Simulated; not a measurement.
# Phonons of AlPt (Pm-3m) against volume, part 2 of 2

Aim: how the phonons of AlPt (Pm-3m) shift with volume, and the thermal expansion that follows.

DFT PBEsol, scalar-relativistic, plane waves, PAW; PAW set soft_1.

So far, highest frequency on the path or at a solved wavevector (cm⁻¹): step 2 (response at finite wavevector) 352.

## (4) Phonons at the other volume, volume ratio 0.97

The phonons are repeated at this volume on the same k and q meshes.

The input, input.yaml:

```yaml
crystal:
  lattice:
    - [3.0292877456, 0.0, 0.0]
    - [0.0, 3.0292877456, 0.0]
    - [0.0, 0.0, 3.0292877456]
  atoms:
    - { symbol: Al, position: [0.0, 0.0, 0.0] }
    - { symbol: Pt, position: [0.5, 0.5, 0.5] }
kpoints:
  mp_grid: { grid: [16, 16, 16] }
hamiltonian:
  xc: pbesol
  pseudopotentials: { kind: paw, paw: { folder: soft_1 }, xc_functional: pbe }
scf:
  occupations: { method: methfessel_paxton, width: 0.2 }
output:
  eigenvalues: true
phonons:
  method: dfpt
  qmesh: [4, 4, 4]
  temperatures: { t_max: 1000, t_step: 50 }
  qpath:
    path:
      - [[0.0, 0.0, 0.0], [0.0, 0.5, 0.0], [0.5, 0.5, 0.0], [0.0, 0.0, 0.0], [0.5, 0.5, 0.5], [0.0, 0.5, 0.0]]
      - [[0.5, 0.5, 0.5], [0.5, 0.5, 0.0]]
    npoints: 10
```

Launch:

```sh
dft run input.yaml --threads 4 --pin off --max-ram 10240MiB --backend cpu --events-out ev --progress --plain --runs-dir out
```

Numbers of over 12 decimals in the logs are rounded to 6 here.

Log:

```text
[...]
Crystal: 2 atoms, lattice volume = 27.799 Å³
Basis set: ecut = 420 eV, 515 PW (Γ), exchange–correlation on 48×48×48 points (8 copies of the dense FFT grid, shifted against one another)
Bands: 15, of which v1, the nominal top of the filled ones, is band 11 counted from 1 (10 counted from 0)
Symmetry: 48 space group operations
k-points: 165 of 4096
[...]
SCF iter   1: F=—  HF=-12912.585376 eV  |F-HF|=—  |Δ(HF+E_count)|=         —  Δρ=9.58e-2  dr2=3.02e0  ethr=3.10e-3  ⟨swp⟩=4.3  Hψ=11381  notcnv=0
[...]
SCF iter   8: F=-12911.786385 eV  HF=-12911.786385 eV  |F-HF|=5.46e-12  |Δ(HF+E_count)|=  7.28e-12  S|Δr|=    0.00e0  Δρ=3.03e-8  dr2=2.65e-13  ethr=1.00e-12  ⟨swp⟩=6.2  Hψ=10008  notcnv=0
SCF 1 converged in 8 iterations: F = -12911.786385 eV  dr2 = 2.65e-13
[...]
NSCF: frozen V_eff on 165 k-points
[...]
SCF converged after 8 iterations
[...]
Free energy (F): -12911.786385 eV
[...]
Internal energy: -12911.787630 eV  (E = F + TS)
E sigma→0 (E₀):  -12911.786696 eV
Entropy (-TS):   0.001244 eV (0.622 meV/atom)
Fermi energy:    18.143877 eV
[...]
--- Band table (eV; the first three rows and the last of 165) ---
  k-point 0: bands = [... 7 lower, 15.3371, 15.3371, 15.3371, 22.0840, 22.0840, 22.0840, 27.3384, 27.3384]
  k-point 1: bands = [... 7 lower, 15.2581, 15.2581, 15.3452, 21.6345, 22.2239, 22.2239, 27.1789, 27.5902]
  k-point 2: bands = [... 7 lower, 15.0461, 15.0461, 15.3684, 20.6361, 22.6182, 22.6182, 26.7503, 27.8869]
  k-point 164: bands = [... 7 lower, 16.7715, 16.7715, 18.9733, 19.8121, 19.8121, 19.8121, 23.3465, 24.5341]
[...]
ASR residual: 2.806e-5 → 0.000e0 eV/Å²; symmetrization residual: 2.159e-6 eV/Å²
  ASR residual per site (eV/Å²): 4.58e-6 2.81e-5
  Γ frequencies (cm⁻¹): 0.00 0.00 0.00 244.98 244.98 244.98
--- Phonons (arbitrary-q DFPT): 10 irreducible q on the 4×4×4 mesh ---
[...]
interpolated dispersion: 62 rows × 6 modes
[...]
```

Run time: 4 min. Hardware: 4 threads of Intel Xeon Platinum 8488C (Sapphire Rapids), shared host; peak memory 2.3 GiB.

Numbers from this step:

* sum-rule residual before enforcement: 2.81e-5 eV/Å²
* lowest frequency on the path: -31.62 cm⁻¹
* highest frequency on the path or at a solved wavevector: 371.5 cm⁻¹
* highest optical mode at the zone centre (no LO-TO term): 245.0 cm⁻¹
* lowest optical zone-centre mode: 245.0 cm⁻¹
* lowest mode on the q mesh (acoustic modes at Γ apart): -26.84 cm⁻¹

Frequencies (cm⁻¹) solved at each irreducible wavevector; negative means imaginary. Frequencies by wavevector, by row:

```tsv
q in reciprocal lattice units	star	mode 1	mode 2	mode 3	mode 4	mode 5	mode 6
0 0 0	1	0	0	0	245	245	245
0 0 0.25	6	58	58	84.4	253.4	253.4	315.1
0 0 -0.5	3	61.6	61.6	127.6	265.3	265.3	371.5
0 0.25 0.25	12	-26.8	66.9	83.3	250.9	280.1	323.5
0 0.25 -0.5	12	41.3	62.9	98.8	250.7	287.6	339.2
0 -0.5 -0.5	3	54.8	64.8	64.8	236.8	306.4	306.4
0.25 0.25 0.25	8	32.3	32.3	76.2	284.3	284.3	305.5
0.25 0.25 -0.5	12	33.7	36.2	87.3	275.4	290.7	324.5
0.25 -0.5 -0.5	6	51.7	78.8	78.8	279.7	311.8	311.8
-0.5 -0.5 -0.5	1	87.8	87.8	87.8	316.9	316.9	316.9
```

The highest optical mode at the zone centre (no LO-TO term) is 245.0 cm⁻¹, +21.0 cm⁻¹ against the base run.

## (5) Relaxing at another volume, volume ratio 1.03

The volume is scaled by 1.03 and held; symmetry leaves nothing to relax, so this is a single point. The modes can then be followed against volume.

input.yaml, the sections that differ from step 4:

```yaml
crystal:
  lattice:
    - [3.0905019704, 0.0, 0.0]
    - [0.0, 3.0905019704, 0.0]
    - [0.0, 0.0, 3.0905019704]
  atoms:
    - { symbol: Al, position: [0.0, 0.0, 0.0] }
    - { symbol: Pt, position: [0.5, 0.5, 0.5] }
output:
  forces: true
  stress: true
  eigenvalues: true
  write_density: true
  write_potential: true
  elf: true
  volumetric_format: npy
# kpoints, hamiltonian, scf: as in step 4
# phonons: removed
```

Log:

```text
[...]
Crystal: 2 atoms, lattice volume = 29.518 Å³
Basis set: ecut = 420 eV, 587 PW (Γ), exchange–correlation on 48×48×48 points (8 copies of the dense FFT grid, shifted against one another)
Bands: 15, of which v1, the nominal top of the filled ones, is band 11 counted from 1 (10 counted from 0)
Symmetry: 48 space group operations
[...]
k-points: 165 of 4096
[...]
--- Band table (eV; the first three rows and the last of 165) ---
  k-point 0: bands = [... 7 lower, 14.1766, 14.1766, 14.1766, 20.6562, 20.6562, 20.6562, 25.8058, 25.8058]
  k-point 1: bands = [... 7 lower, 14.1051, 14.1051, 14.1839, 20.2045, 20.7877, 20.7877, 25.6692, 25.9983]
  k-point 2: bands = [... 7 lower, 13.9126, 13.9126, 14.2046, 19.2133, 21.1597, 21.1597, 25.2982, 26.1558]
  k-point 164: bands = [... 7 lower, 15.4789, 15.4789, 17.4229, 18.5721, 18.5721, 18.5721, 21.5578, 22.8108]
[key lines of the parts left out:]
SCF converged after 6 iterations
Free energy (F): -12911.788214 eV
Fermi energy:    16.786373 eV
P = ⅓ Tr σ = -5.5676 GPa (-55.676 kbar)
```

It took 1 s on 4 threads; peak memory 0.43 GiB.

This step gave:

```
pressure        : -5.568 GPa
volume per atom : 14.76 Å³
```

The run ends at a pressure of -5.57 GPa.

## (6) Phonons at the other volume, volume ratio 1.03

The phonons are repeated at this volume on the same k and q meshes.

input.yaml, the sections that differ from step 5:

```yaml
output:
  eigenvalues: true
phonons:
  method: dfpt
  qmesh: [4, 4, 4]
  temperatures: { t_max: 1000, t_step: 50 }
  qpath:
    path:
      - [[0.0, 0.0, 0.0], [0.0, 0.5, 0.0], [0.5, 0.5, 0.0], [0.0, 0.0, 0.0], [0.5, 0.5, 0.5], [0.0, 0.5, 0.0]]
      - [[0.5, 0.5, 0.5], [0.5, 0.5, 0.0]]
    npoints: 10
# crystal, kpoints, hamiltonian, scf: as in step 5
```

Log:

```text
[...]
Crystal: 2 atoms, lattice volume = 29.518 Å³
Basis set: ecut = 420 eV, 587 PW (Γ), exchange–correlation on 48×48×48 points (8 copies of the dense FFT grid, shifted against one another)
Bands: 15, of which v1, the nominal top of the filled ones, is band 11 counted from 1 (10 counted from 0)
Symmetry: 48 space group operations
k-points: 165 of 4096
[...]
k-point 164: bands = [... 7 lower, 15.4789, 15.4789, 17.4228, 18.5721, 18.5721, 18.5721, 21.5578, 22.8107]
[...]
ASR residual: 1.870e-5 → 0.000e0 eV/Å²; symmetrization residual: 1.192e-6 eV/Å²
  ASR residual per site (eV/Å²): 2.00e-6 1.87e-5
  Γ frequencies (cm⁻¹): 0.00 0.00 0.00 203.35 203.35 203.35
--- Phonons (arbitrary-q DFPT): 10 irreducible q on the 4×4×4 mesh ---
[...]
interpolated dispersion: 62 rows × 6 modes
[...]
[key lines of the parts left out:]
SCF converged after 8 iterations
Free energy (F): -12911.788214 eV
Fermi energy:    16.786376 eV
```

It took 4.1 min on 4 threads; peak memory 2.4 GiB; 16 min of CPU time.

This step gave:

| Quantity | Value |
| --- | --- |
| sum-rule residual before enforcement | 1.87e-5 eV/Å² |
| lowest frequency on the path | -28.84 cm⁻¹ |
| highest frequency on the path or at a solved wavevector | 334.5 cm⁻¹ |
| highest optical mode at the zone centre (no LO-TO term) | 203.3 cm⁻¹ |
| lowest optical zone-centre mode | 203.3 cm⁻¹ |
| lowest mode on the q mesh (acoustic modes at Γ apart) | -26.27 cm⁻¹ |

Frequencies (cm⁻¹) solved at each irreducible wavevector; negative means imaginary. Frequencies by wavevector, by row:

```tsv
q in reciprocal lattice units	star	mode 1	mode 2	mode 3	mode 4	mode 5	mode 6
0 0 0	1	0	0	0	203.3	203.3	203.3
0 0 0.25	6	46.9	46.9	70.6	215.2	215.2	276.9
0 0 -0.5	3	42.3	42.3	108.3	229.8	229.8	334.5
0 0.25 0.25	12	-26.3	52.7	66.4	213.7	238.7	288.2
0 0.25 -0.5	12	24.5	43.6	85.3	214.4	248.4	299.9
0 -0.5 -0.5	3	31.9	56.9	56.9	199.1	264.2	264.2
0.25 0.25 0.25	8	-8.5	-8.5	60.9	246.1	246.1	268.3
0.25 0.25 -0.5	12	-25.6	7	73.2	235.3	254.9	285.5
0.25 -0.5 -0.5	6	19.1	62.8	62.8	242.8	272.6	272.6
-0.5 -0.5 -0.5	1	65.5	65.5	65.5	280.1	280.1	280.1
```

The highest optical mode at the zone centre (no LO-TO term) is 203.3 cm⁻¹, -20.6 cm⁻¹ against the base run.

## (7) Grüneisen parameters

The Grüneisen parameter of a mode is minus the logarithmic change of its frequency with volume, −d ln ω / d ln V; weighted by heat capacity it gives the expansion.

Numbers from this step:

```
bulk modulus : 202.6 GPa
```

Phonon branches along the path, in cm⁻¹:

```tsv
point	branch 1	branch 2	branch 3	branch 4	branch 5	branch 6
Γ	0	0	0	224	224	224
halfway	52	52	77	234	234	296
X	52	52	118	247	247	352
halfway	34	54	92	232	268	319
M	44	61	61	218	285	285
halfway	-26	60	75	232	259	306
Γ	0	0	0	224	224	224
halfway	22	22	69	265	265	286
R	77	77	77	298	298	298
halfway	16	24	80	255	272	305
X	52	52	118	247	247	352
jump to R	77	77	77	298	298	298
halfway	38	71	71	261	292	292
M	44	61	61	218	285	285
```

The same for volume x 0.97:

```tsv
point	branch 1	branch 2	branch 3	branch 4	branch 5	branch 6
Γ	0	0	0	245	245	245
X	62	62	128	265	265	372
M	55	65	65	237	306	306
Γ	0	0	0	245	245	245
R	88	88	88	317	317	317
X	62	62	128	265	265	372
R	88	88	88	317	317	317
M	55	65	65	237	306	306
```

The same for volume x 1.03:

```tsv
point	branch 1	branch 2	branch 3	branch 4	branch 5	branch 6
Γ	0	0	0	203	203	203
X	42	42	108	230	230	334
M	32	57	57	199	264	264
Γ	0	0	0	203	203	203
R	66	66	66	280	280	280
X	42	42	108	230	230	334
R	66	66	66	280	280	280
M	32	57	57	199	264	264
```

The first set of phonon branches as a text plot (rows in cm⁻¹):

```
    363 |
    346 |      ****                                    ***
    330 |     *    *                                  *
    313 |    *      *      ***                      **
    296 |   *        ** ***   *        *    ********      *****
    279 |           *******    *     ** *****    ****      **  **
    262 |  *      **       ***      *  **          ****      *
    246 | *  ******           ***    **              *****
    229 |****      ****  ************                         **
    212 |              **                                       *
    195 |
    178 |
    162 |
    145 |
    128 |
    111 |      ****                                    ***
     94 |    **    *                                 **
     78 |   *       **    ******     ***     ********     ****
     61 |   **** ***  ********* *   *   *****    **        *  ***
     44 | **    *** *******    **  *       *      **  ****  ** **
     27 | *        *             *   ******        ****       *
     10 |*                 **      **               *
     -6 |                        **
    -23 |                    ****
         Γ      X      M          Γ            R        X|R     M
```

## (8) Outcome

```
bulk modulus : 203 GPa
```

What this shows: No expansion is given, because modes are imaginary at one volume or more. The highest optical mode at Γ goes from 245 to 203 cm⁻¹ as the cell grows, a Grüneisen parameter of 3.10. Branches are matched by rank, so values near crossings are rough. With no gap, or one that is small against the smearing, the frequencies hang on the k mesh and the smearing, most of all near Kohn anomalies. The phonon runs are without spin polarisation, although the cell has an odd electron count. Spin-orbit coupling is left out, which can matter for the heavy elements here. The PAW files were made for PBE and serve the other functionals too.

[Logs are printed without paths, hosts, clocks, repeated set-up lines and the standing remarks that a program may print on its own settings, such as how far it seeks lower states.]

[Hosts, paths, dates, database ids (printed as entryN), source tags and the programs' standing remarks are cut or masked in the printed files.]
